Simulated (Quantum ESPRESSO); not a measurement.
# Pressure coefficient and volume deformation potential of the band gap of fluorite-type CdF₂

## What is wanted

CdF₂ is grown as thin layers with CaF₂ on silicon, where mismatch strains it. A strain or pressure estimate needs the rate at which the gap shifts, and a choice of variable: pressure P or volume V. Here both laws are set up from gaps and pressures at five volumes and tested on a sixth, more compressed cell that was withheld from the fit.

## The model

The gap follows the bond lengths, so over a small range it is taken as linear in ln V, with a constant volume deformation potential a_V:

E_g = E₀ + a_V ln(V/V₀)

If the bulk modulus grows linearly with pressure, B = B₀ + B'p, integrating −dp/d ln V = B gives Murnaghan's equation. The pressure p = P − P₀ is counted from the pivot cell, the one nearest zero pressure, and B₀ belongs to that cell:

ln(V/V₀) = −(1/B') ln(1 + B'p/B₀) = −p/B₀ + B'p²/2B₀² − B'²p³/3B₀³ + …

Inserting this and stopping at the second order gives

E_g = E₀ + αp + βp², with α = −a_V/B₀ and β/α = −B'/2B₀

Stiffening alone therefore makes the shift sublinear, even when a_V is constant. Division by p turns the quadratic into a straight line:

Y = 10³(E_g − E₀)/p = α + βp

With energies in eV and pressures in GPa, the factor 10³ gives Y in meV/GPa.

| quantity | symbol | value | unit | origin |
| --- | --- | --- | --- | --- |
| gap of the pivot row, nearest zero pressure | E_0 | 2.863 | eV | computed [1] |
| pressure there | P_0 | 0.106 | GPa | computed [1] |
| volume an atom there | V_0 | 13.7534 | Å³ | computed [1] |
| pressure of the withheld cell | P^* | 3.203 | GPa | computed [1] |
| its volume an atom | V^* | 13.3408 | Å³ | from the cell |
| gap of the most compressed fitted row | E_1 | 2.916 | eV | computed [1] |
| its volume an atom | V_1 | 13.5471 | Å³ | computed [1] |
| its pressure | P_1 | 1.586 | GPa | computed [1] |

[1] Computed: Quantum ESPRESSO 7.5, DFT PBE, scalar-relativistic, plane waves, SSSP efficiency pseudopotentials.

Starting structures of one or more of the runs came from the Crystallography Open Database. Negative pressures in the fit denote stretched cells, which a calculation can hold.

## The quadratic law in pressure

For the most compressed fitted cell, p = 1.586 − 0.106 = 1.480 GPa and Y = 10³ × (2.916 − 2.863)/1.480 = 35.8 meV/GPa. The other rows follow in the same way.

Fitted rows beside the pivot; u = p less its mean, w = Y less its mean; the sums of the last two columns are S_xx and S_xy (computed: Quantum ESPRESSO 7.5, DFT PBE, scalar-relativistic, plane waves, SSSP efficiency pseudopotentials):

| V (Å³ an atom) | E_g (eV) | p (GPa) | Y (meV/GPa) | u | w | u² | u·w |
| --- | --- | --- | --- | --- | --- | --- | --- |
| 13.5471 | 2.916 | 1.480 | 35.8 | 3.1255 | −2.40 | 9.769 | −7.501 |
| 13.9597 | 2.812 | −1.359 | 37.5 | 0.2865 | −0.70 | 0.082 | −0.201 |
| 14.1660 | 2.762 | −2.603 | 38.8 | −0.9575 | 0.60 | 0.917 | −0.574 |
| 14.4410 | 2.696 | −4.100 | 40.7 | −2.4545 | 2.50 | 6.025 | −6.136 |
| sum |  | −6.582 | 152.8 |  |  | 16.793 | −14.412 |
| mean |  | −1.6455 | 38.20 |  |  |  |  |

The slope and intercept of the least-squares line are

β = S_xy/S_xx = −14.412/16.793 = −0.858 meV/GPa²

α = 38.20 − (−0.858) × (−1.6455) = 36.79 meV/GPa

Residuals of the line, Y less (intercept + slope × p) (arithmetic):

| p | Y | line | residual |
| --- | --- | --- | --- |
| 1.480 | 35.8 | 35.52 | 0.28 |
| −1.359 | 37.5 | 37.96 | −0.46 |
| −2.603 | 38.8 | 39.02 | −0.22 |
| −4.100 | 40.7 | 40.31 | 0.39 |

The scatter s is found by squaring the four residuals, adding them, dividing by n − 2 = 2 and taking the root. With the residuals kept unrounded until the end, s = 0.49 meV/GPa.

The end rows lie above the line and the middle rows below it, which suggests a missing cubic term. The next Murnaghan term adds αB'²p²/3B₀² to Y. This has the right sign, but it reaches only about 0.5 meV/GPa at the most stretched cell, and the line absorbs most of it. Rounding matters as much: half a meV in each of two gaps can move Y by about 0.7 meV/GPa in the rows nearest the pivot. These data do not fix a cubic coefficient.

The withheld cell lies at p* = 3.203 − 0.106 = 3.097 GPa. The quadratic law gives

E_P* = 2.863 + 3.097 × [36.79 + (−0.858) × 3.097]/10³ = 2.863 + 3.097 × 34.13/10³ = 2.969 eV

Without the quadratic term, the same α gives

E_lin* = 2.863 + 3.097 × 36.79/10³ = 2.977 eV

Since this is an extrapolation, the error of the slope grows with the distance from the centre of the data:

σ_pred = s √[1 + 1/n + (p* − p̄)²/S_xx] = 0.49 × √(1 + 1/4 + 22.49/16.793) = 0.79 meV/GPa

Multiplied by p*, this is about 2.4 meV in the gap. It is a guide without a confidence level, because the scatter is misfit and rounding, not random error.

## The straight line in ln V

The deformation potential is taken from the pivot and the most compressed fitted cell:

a_V = (2.916 − 2.863)/ln(13.5471/13.7534) = −3.51 eV

E_V* = 2.863 + (−3.51) × ln(13.3408/13.7534) = 2.970 eV

## Do the two laws agree with each other?

The cells on either side of the pivot give the bulk modulus:

B₀ = [1.586 − (−1.253)]/ln(13.9597/13.5471) = 94.6 GPa

Then −a_V/B₀ = 3.51/94.6 = 0.0371 eV/GPa, or about 37 meV/GPa, close to the fitted α. The two values share some of the same gaps, so this checks consistency and is not independent evidence.

For the curvature, the fit gives

β/α = −0.858/36.79 = −0.023 GPa⁻¹

while stiffening alone, with a chosen typical value B' = 4.5, gives

−B'/2B₀ = −4.5/(2 × 94.6) = −0.024 GPa⁻¹

A change of 0.5 in B' would move the second figure by about 0.003 GPa⁻¹, so the two agree.

| step | symbol | value | unit |
| --- | --- | --- | --- |
| slope, the quadratic coefficient | β | −0.858 | meV/GPa² |
| intercept, the pressure coefficient | α | 36.79 | meV/GPa |
| scatter about the line | s | 0.49 | meV/GPa |
| p of the withheld cell | p^* | 3.097 | GPa |
| predicted gap, quadratic in P | E^*_P | 2.969 | eV |
| predicted gap, linear in P | E^*_lin | 2.977 | eV |
| deformation potential between the pivot and the most compressed fitted row | a_V | −3.51 | eV |
| predicted gap, linear in ln V | E^*_V | 2.970 | eV |
| standard error of Y at the withheld row | σ_pred | 0.79 | meV/GPa |
| ratio β/α | β/α | −0.023 | 1/GPa |
| bulk modulus from the rows on both sides of the pivot | B_0 | 94.6 | GPa |
| ratio expected from the stiffening alone, with B' = 4.5 | -B'/2B_0 | −0.024 | 1/GPa |

| quantity | by hand | reference | unit | hand value less reference |
| --- | --- | --- | --- | --- |
| gap of the withheld cell, quadratic in P | 2.969 | 2.969 (a) | eV | 0 |
| the same, linear in P | 2.977 | 2.969 (a) | eV | +0.0080 |
| the same, linear in ln V | 2.970 | 2.969 (a) | eV | +0.0010 |

(a) Full calculation of the withheld volume, by Quantum ESPRESSO 7.5, DFT PBE, scalar-relativistic, plane waves, SSSP efficiency pseudopotentials.

## Answer and doubt

The pressure coefficient is 36.8 meV/GPa at the pivot, the quadratic coefficient is −0.86 meV/GPa², and the volume deformation potential is −3.51 eV. The fit leaves a doubt of roughly 0.3 meV/GPa in α and 0.1 meV/GPa² in β; rounding of the gaps leaves up to about 0.07 eV in a_V.

With gaps rounded to 1 meV, as in the tables, the two laws cannot be ranked: their results differ by 1 meV, and both agree with the full calculation of the withheld cell within the rounding. With the gaps kept to 0.1 meV, the line in ln V is the better predictor: it misses by a few tenths of a meV, the quadratic law by between 1 and 2 meV. The law linear in P is 8 meV too high, which is the sublinearity it omits. The line in ln V is the more economical choice when the volume is known, since it needs only two gaps. When only the pressure is known, the quadratic law is the direct one.

The reference is a calculation at the same PBE level, so the test concerns the form of the laws and not the accuracy of PBE. Three doubts remain for use on real material:

- **Functional.** PBE makes the gap itself much too small, and 2.863 eV should not be used as the gap of CdF₂. Shifts are usually more trustworthy, though an error of ten or twenty per cent would not surprise. PBE also tends to make solids too soft; since α varies as 1/B₀, a modulus 10% too low would make α about 10% too high.
- **Sampling.** The gap is read on the points of the self-consistency mesh. The gap of CdF₂ is generally held to be indirect, so a band edge may fall between these points. The gap would then be read too large, and its shift would belong to the mesh points.
- **Pressure zero.** The zero of the computed stress can be off by some tenths of a GPa. A constant offset cancels in p but changes the pressure to which α is assigned, which amounts to about 0.5 meV/GPa for an offset of 0.3 GPa.

The coefficients describe uniform compression. A layer strained in its plane also feels a shear part, which a_V does not contain. Nor do they carry over to the denser structure that fluorite-type difluorides adopt under sufficient pressure.

## What would do better

One or two cells at higher compression, with all gaps kept to 0.1 meV, would test the small lead of the line in ln V and help to fix the cubic term. A band-structure path at each volume would locate the true edges. For the coefficient of the real crystal, the shift should be recomputed with a hybrid functional or a quasiparticle method, or the absorption edge measured under hydrostatic pressure together with the lattice parameter.

## What the hit says about CdF₂

Two equal volume steps of 0.2063 Å³ an atom, from the pivot to the withheld cell, each open the gap by 0.053 eV. The electronic response to volume is thus steady over this range, and the bending against pressure is mainly mechanical: the crystal stiffens, so each further GPa shortens the bonds less. At this rounding the steps cannot tell a line in ln V from a line in V. In the unrounded gaps the second step is larger by about 1 meV, which favours ln V.

The sign fits the usual picture of the bands, though this is argued and not shown here. The conduction edge is largely an antibonding cadmium s state, which shorter Cd–F bonds push up relative to the fluorine p states at the valence edge.

Measured cost of this study's runs, whether or not they are used above (Quantum ESPRESSO's pw.x, PBE, CdF2, 3 atoms, k-mesh 8×8×8, cutoff 60 Ry), all on 8 MPI ranks of Arm Neoverse V2, shared host:

| run | runs | wall time |
| --- | --- | --- |
| cell relaxation | 1 | 25 s |
| SCF | 6 | 5.3 to 7.2 s each |
